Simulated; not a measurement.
# GdOF: parallel and opposed starts

Wanted: the moments of GdOF and the energy of each order that was tried.

Calculated with an electronic-structure code; PBEsol; plane-wave spin-polarised DFT, collinear, default PAW files, self-consistent single point.

Report form: the programs' logs are mostly left out.

In doubt: warnings of the run leave room for a lower electronic state (steps 4, 6, 7), so energies may not be the lowest and differences between runs may mislead.

### Step 1. Starting point

It takes space group P4/nmm (No. 129, tetragonal). The conventional cell has a = 3.895 Å, b = 3.895 Å, c = 5.550 Å, α = 90.00°, β = 90.00°, γ = 90.00°. Nearest to Gd lie 4 O at 2.28 Å and 4 F at 2.51 Å. Nearest to O lie 4 Gd at 2.28 Å. Nearest to F lie 4 Gd at 2.51 Å. Farther neighbours and most contacts between anions are not listed.

Coordinates:

```cif
data_structure
_symmetry_space_group_name_H-M 'P4/nmm:1'
_symmetry_Int_Tables_number 129
_cell_length_a 3.8949
_cell_length_b 3.8949
_cell_length_c 5.5503
_cell_angle_alpha 90.000
_cell_angle_beta 90.000
_cell_angle_gamma 90.000
_cell_volume 84.20
loop_
_atom_site_label
_atom_site_type_symbol
_atom_site_symmetry_multiplicity
_atom_site_Wyckoff_symbol
_atom_site_fract_x
_atom_site_fract_y
_atom_site_fract_z
_atom_site_occupancy
Gd1 Gd 2 c 0.00000 0.50000 0.71341 1
O1 O 2 b 0.00000 0.00000 0.50000 1
F1 F 2 a 0.00000 0.00000 0.00000 1
```

### Step 2. Order 1, typed as ferro ++

A self-consistent run from these starting moments shows which magnetic state they lead to.

All moments start parallel, the simplest order.

File input.yaml:

```yaml
crystal:
  lattice:
    - [3.894879845, 0.0, 0.0]
    - [0.0, 3.894879845, 0.0]
    - [0.0, 0.0, 5.55033824]
  atoms:
    - { symbol: Gd, position: [0.0, 0.5, 0.71340955], spin: 7.0 }
    - { symbol: Gd, position: [0.5, 0.0, 0.28659045], spin: 7.0 }
    - { symbol: O, position: [0.0, 0.0, 0.5] }
    - { symbol: O, position: [0.5, 0.5, 0.5] }
    - { symbol: F, position: [0.0, 0.0, 0.0] }
    - { symbol: F, position: [0.5, 0.5, 0.0] }
magnetization:
  spin_polarized: true
kpoints:
  mp_grid: { grid: [8, 8, 6] }
hamiltonian:
  xc: pbesol
scf:
  occupations: { method: fermi_dirac, width: 0.1 }
checkpoint:
  write: ground.run
  compress: false
  write_wavefunctions: false
  write_every: 100000
```

Command:

```sh
dft run input.yaml --threads 4 --pin off --max-ram 8192MiB --backend cpu --events-out ev --progress --plain --runs-dir out
```

Wall time 11 s (4 threads of Intel Xeon Platinum 8259CL at 2.50GHz (Skylake/Cascade Lake), shared host); peak memory 0.69 GiB.

Site moment by atom:

| atom | site moment (μB) |
| --- | --- |
| Gd1 | 6.79 |
| Gd2 | 6.79 |
| O3 | 0.02 |
| O4 | 0.02 |
| F5 | 0.01 |
| F6 | 0.01 |

The run ends ferromagnetic, with moments up to 6.79 μB.

### Step 3. Start 2: antiferro +−

Now an order with opposed moments, at the same cutoff and smearing.

input.yaml: that of step 2 with these lines changed.

```diff
@@ -7,3 +7,3 @@
     - { symbol: Gd, position: [0.0, 0.5, 0.71340955], spin: 7.0 }
-    - { symbol: Gd, position: [0.5, 0.0, 0.28659045], spin: 7.0 }
+    - { symbol: Gd, position: [0.5, 0.0, 0.28659045], spin: -7.0 }
     - { symbol: O, position: [0.0, 0.0, 0.5] }
```

Elapsed: 16 s, on 4 threads; peak memory 0.67 GiB.

Site moment by atom:

| atom | site moment (μB) |
| --- | --- |
| Gd1 | 6.79 |
| Gd2 | -6.79 |
| O3 | 0.00 |
| O4 | 0.00 |
| F5 | 0.00 |
| F6 | 0.00 |

The run ends antiferromagnetic, with moments up to 6.79 μB, 2.26 meV an atom below the first run in free energy.

### Step 4. Run 3 (antiferro q=(1/2,1/2,1/2) +−+−)

Wavevectors q are in fractions of the reciprocal vectors of the first cell as typed.

The cell is doubled to 12 atoms to hold this order.

input.yaml, the sections that differ from step 3:

```yaml
crystal:
  lattice:
    - [7.78975969, 0.0, 0.0]
    - [3.894879845, 3.894879845, 0.0]
    - [3.894879845, 0.0, 5.55033824]
  atoms:
    - { symbol: Gd, position: [0.393295225, 0.5, 0.71340955], spin: 7.0 }
    - { symbol: Gd, position: [0.893295225, 0.5, 0.71340955], spin: -7.0 }
    - { symbol: Gd, position: [0.106704775, 0.0, 0.28659045], spin: 7.0 }
    - { symbol: Gd, position: [0.606704775, 0.0, 0.28659045], spin: -7.0 }
    - { symbol: O, position: [0.75, 0.0, 0.5] }
    - { symbol: O, position: [0.25, 0.0, 0.5] }
    - { symbol: O, position: [0.75, 0.5, 0.5] }
    - { symbol: O, position: [0.25, 0.5, 0.5] }
    - { symbol: F, position: [0.0, 0.0, 0.0] }
    - { symbol: F, position: [0.5, 0.0, 0.0] }
    - { symbol: F, position: [0.0, 0.5, 0.0] }
    - { symbol: F, position: [0.5, 0.5, 0.0] }
kpoints:
  mp_grid: { grid: [8, 8, 8] }
# magnetization, hamiltonian, scf, checkpoint: as in step 3
```

The job ended after 49 s (4 threads; peak memory 2 GiB; 3.1 min of CPU time).

Site moment by atom:

| atom | site moment (μB) |
| --- | --- |
| Gd1 | 6.79 |
| Gd2 | -6.79 |
| Gd3 | 6.79 |
| Gd4 | -6.79 |
| O5 | 0.00 |
| O6 | 0.00 |
| O7 | 0.00 |
| O8 | 0.00 |
| F9 | 0.00 |
| F10 | 0.00 |
| F11 | 0.00 |
| F12 | 0.00 |

The run ends antiferromagnetic, with moments up to 6.79 μB, 1.64 meV an atom below the first run in free energy.

### Step 5. Start 4: antiferro q=(0,0,1/2) +−−+

The density is converged from the given moments; the state reached depends on that start.

This order needs a doubled cell of 12 atoms.

This run holds the same structure in another cell (a 7.790 → 3.895 Å, b 5.508 → 3.895 Å, c 6.781 → 11.101 Å, α 66.0 → 90.0°, β 54.9 → 90.0°, γ 45.0 → 90.0°).

input.yaml, the sections that differ from step 4:

```yaml
crystal:
  lattice:
    - [3.894879845, 0.0, 0.0]
    - [0.0, 3.894879845, 0.0]
    - [0.0, 0.0, 11.10067648]
  atoms:
    - { symbol: Gd, position: [0.0, 0.5, 0.356704775], spin: 7.0 }
    - { symbol: Gd, position: [0.0, 0.5, 0.856704775], spin: -7.0 }
    - { symbol: Gd, position: [0.5, 0.0, 0.143295225], spin: -7.0 }
    - { symbol: Gd, position: [0.5, 0.0, 0.643295225], spin: 7.0 }
    - { symbol: O, position: [0.0, 0.0, 0.25] }
    - { symbol: O, position: [0.0, 0.0, 0.75] }
    - { symbol: O, position: [0.5, 0.5, 0.25] }
    - { symbol: O, position: [0.5, 0.5, 0.75] }
    - { symbol: F, position: [0.0, 0.0, 0.0] }
    - { symbol: F, position: [0.0, 0.0, 0.5] }
    - { symbol: F, position: [0.5, 0.5, 0.0] }
    - { symbol: F, position: [0.5, 0.5, 0.5] }
kpoints:
  mp_grid: { grid: [8, 8, 3] }
# magnetization, hamiltonian, scf, checkpoint: as in step 4
```

Elapsed: 28 s, on 4 threads; peak memory 1.1 GiB.

The run ends antiferromagnetic, with moments up to 6.79 μB, 2.22 meV an atom below the first run in free energy.

### Step 6. Run 5 (antiferro q=(0,1/2,0) +−+−)

This order needs a doubled cell of 12 atoms.

This run holds the same structure in another cell (b 3.895 → 7.790 Å, c 11.101 → 5.550 Å).

input.yaml, the sections that differ from step 5:

```yaml
crystal:
  lattice:
    - [3.894879845, 0.0, 0.0]
    - [0.0, 7.78975969, 0.0]
    - [0.0, 0.0, 5.55033824]
  atoms:
    - { symbol: Gd, position: [0.0, 0.25, 0.71340955], spin: 7.0 }
    - { symbol: Gd, position: [0.0, 0.75, 0.71340955], spin: -7.0 }
    - { symbol: Gd, position: [0.5, 0.0, 0.28659045], spin: 7.0 }
    - { symbol: Gd, position: [0.5, 0.5, 0.28659045], spin: -7.0 }
    - { symbol: O, position: [0.0, 0.0, 0.5] }
    - { symbol: O, position: [0.0, 0.5, 0.5] }
    - { symbol: O, position: [0.5, 0.25, 0.5] }
    - { symbol: O, position: [0.5, 0.75, 0.5] }
    - { symbol: F, position: [0.0, 0.0, 0.0] }
    - { symbol: F, position: [0.0, 0.5, 0.0] }
    - { symbol: F, position: [0.5, 0.25, 0.0] }
    - { symbol: F, position: [0.5, 0.75, 0.0] }
kpoints:
  mp_grid: { grid: [8, 4, 6] }
# magnetization, hamiltonian, scf, checkpoint: as in step 5
```

Run time: 45 s. Hardware: 4 threads; peak memory 1.7 GiB; 2.7 min of CPU time.

The run ends antiferromagnetic, with moments up to 6.79 μB, 1.40 meV an atom below the first run in free energy.

### Step 7. Start 6: antiferro q=(0,0,1/2) +−+−

The cell is doubled to 12 atoms to hold this order.

input.yaml, the sections that differ from step 6:

```yaml
crystal:
  lattice:
    - [3.894879845, 0.0, 0.0]
    - [0.0, 3.894879845, 0.0]
    - [0.0, 0.0, 11.10067648]
  atoms:
    - { symbol: Gd, position: [0.0, 0.5, 0.356704775], spin: 7.0 }
    - { symbol: Gd, position: [0.0, 0.5, 0.856704775], spin: -7.0 }
    - { symbol: Gd, position: [0.5, 0.0, 0.143295225], spin: 7.0 }
    - { symbol: Gd, position: [0.5, 0.0, 0.643295225], spin: -7.0 }
    - { symbol: O, position: [0.0, 0.0, 0.25] }
    - { symbol: O, position: [0.0, 0.0, 0.75] }
    - { symbol: O, position: [0.5, 0.5, 0.25] }
    - { symbol: O, position: [0.5, 0.5, 0.75] }
    - { symbol: F, position: [0.0, 0.0, 0.0] }
    - { symbol: F, position: [0.0, 0.0, 0.5] }
    - { symbol: F, position: [0.5, 0.5, 0.0] }
    - { symbol: F, position: [0.5, 0.5, 0.5] }
kpoints:
  mp_grid: { grid: [8, 8, 3] }
# magnetization, hamiltonian, scf, checkpoint: as in step 6
```

The job ended after 28 s (4 threads; peak memory 1.1 GiB).

The run ends antiferromagnetic, with moments up to 6.79 μB.

### Step 8. Ranking

Lowest of the starts tried; no proof of the ground state. Ranking, by row:

| typed order | final state | order kept | energy over the lowest (meV an atom) | energy (meV a magnetic atom) | largest moment (μB) | net moment (μB a cell) | atoms |
| --- | --- | --- | --- | --- | --- | --- | --- |
| antiferro +- | antiferromagnetic | yes | 0 | 0 | 6.787 | 0 | 6 |
| antiferro q=(0,0,1/2) +--+ | antiferromagnetic | yes | 0.038 | 0.113 | 6.788 | 0 | 12 |
| antiferro q=(1/2,1/2,1/2) +-+- | antiferromagnetic | yes | 0.618 | 1.855 | 6.787 | 0 | 12 |
| antiferro q=(0,1/2,0) +-+- | antiferromagnetic | yes | 0.856 | 2.567 | 6.788 | 0 | 12 |
| antiferro q=(0,0,1/2) +-+- | antiferromagnetic | yes | 2.221 | 6.662 | 6.791 | 0 | 12 |
| ferro ++ | ferromagnetic | yes | 2.255 | 6.766 | 6.791 | 14 | 6 |

### Step 9. Against a Heisenberg model

Couplings from a run on the lowest state (constrained moments), the nearest shells, then any above a tenth of the largest J:

| pair | distance (Å) | mean J (meV) | range within the shell (meV) |
| --- | --- | --- | --- |
| Gd–Gd | 3.63 | -0.824 | 0 |
| Gd–Gd | 3.89 | -0.156 | 0 |
| Gd–Gd | 4.21 | -0.0288 | 0 |
| Gd–Gd | 5.51 | -0.00683 | 0 |
| Gd–Gd | 5.55 | 0.00331 | 0 |
| Gd–Gd | 6.60 | -0.00443 | 0 |
| Gd–Gd | 6.78 | 5.4e-4 | 0 |
| Gd–Gd | 6.93 | -3.6e-4 | 0 |

With E = −Σ J e·e over ordered pairs, summed pair by pair out to 11.76 Å, the orders cost (meV a magnetic atom):

| typed order | self-consistent | from the couplings |
| --- | --- | --- |
| antiferro +- | 0.0 | 0.0 |
| antiferro q=(0,0,1/2) +--+ | 0.1 | 0.3 |
| antiferro q=(1/2,1/2,1/2) +-+- | 1.9 | 2.2 |
| antiferro q=(0,1/2,0) +-+- | 2.6 | 2.8 |
| antiferro q=(0,0,1/2) +-+- | 6.7 | 6.7 |
| ferro ++ | 6.8 | 6.9 |

### Step 10. What came out

| Property | Result |
| --- | --- |
| lowest state found | antiferromagnetic (typed antiferro +−) |
| largest site moment in that state | 6.79 μB |
| net moment a cell in that state | 0 μB |
| next state | antiferromagnetic, 0.113 meV a magnetic atom higher |

Of the runs that finished, the antiferromagnetic state from the start «antiferro +−» lies lowest, with moments up to 6.79 μB, 0.11 meV a magnetic atom below the next, another antiferromagnetic state. The two lowest states lie so close that the mesh, the functional or spin–orbit coupling could swap them. The moments on Gd change by no more than 1 % between the orders, so they keep their size. The couplings rank the orders as the self-consistent runs do; the largest miss is 0.358 meV, on an order at 1.85 meV.

Caveats: The k meshes of the cells are not all equivalent, which blurs small differences. Only 6 distinct end states were reached, which is no proof of the ground state: further patterns and wavevectors are not in the ranking. The cell is a computed entry of a database, at its computed volume; whether it is the phase that this substance takes at low temperature was not checked, so the results belong to this structure alone. Without a U the 4f levels lie too near the Fermi level, which distorts moments, couplings and any orbital moment. The 4f shell is half filled, so it carries no orbital moment to first order.

[Logs and program files are shortened in this print: banners, set-up blocks, solver, clock and traceback lines can be left out without a mark of their own.]

[Logs are printed without paths, hosts, clocks, repeated set-up lines and the standing remarks that a program may print on its own settings, such as how far it seeks lower states.]

[Hosts, paths, dates, database ids (printed as entryN), source tags and the programs' standing remarks are cut or masked in the printed files.]

[Where a cell is said to come from a database of computed structures, the database is the Materials Project.]
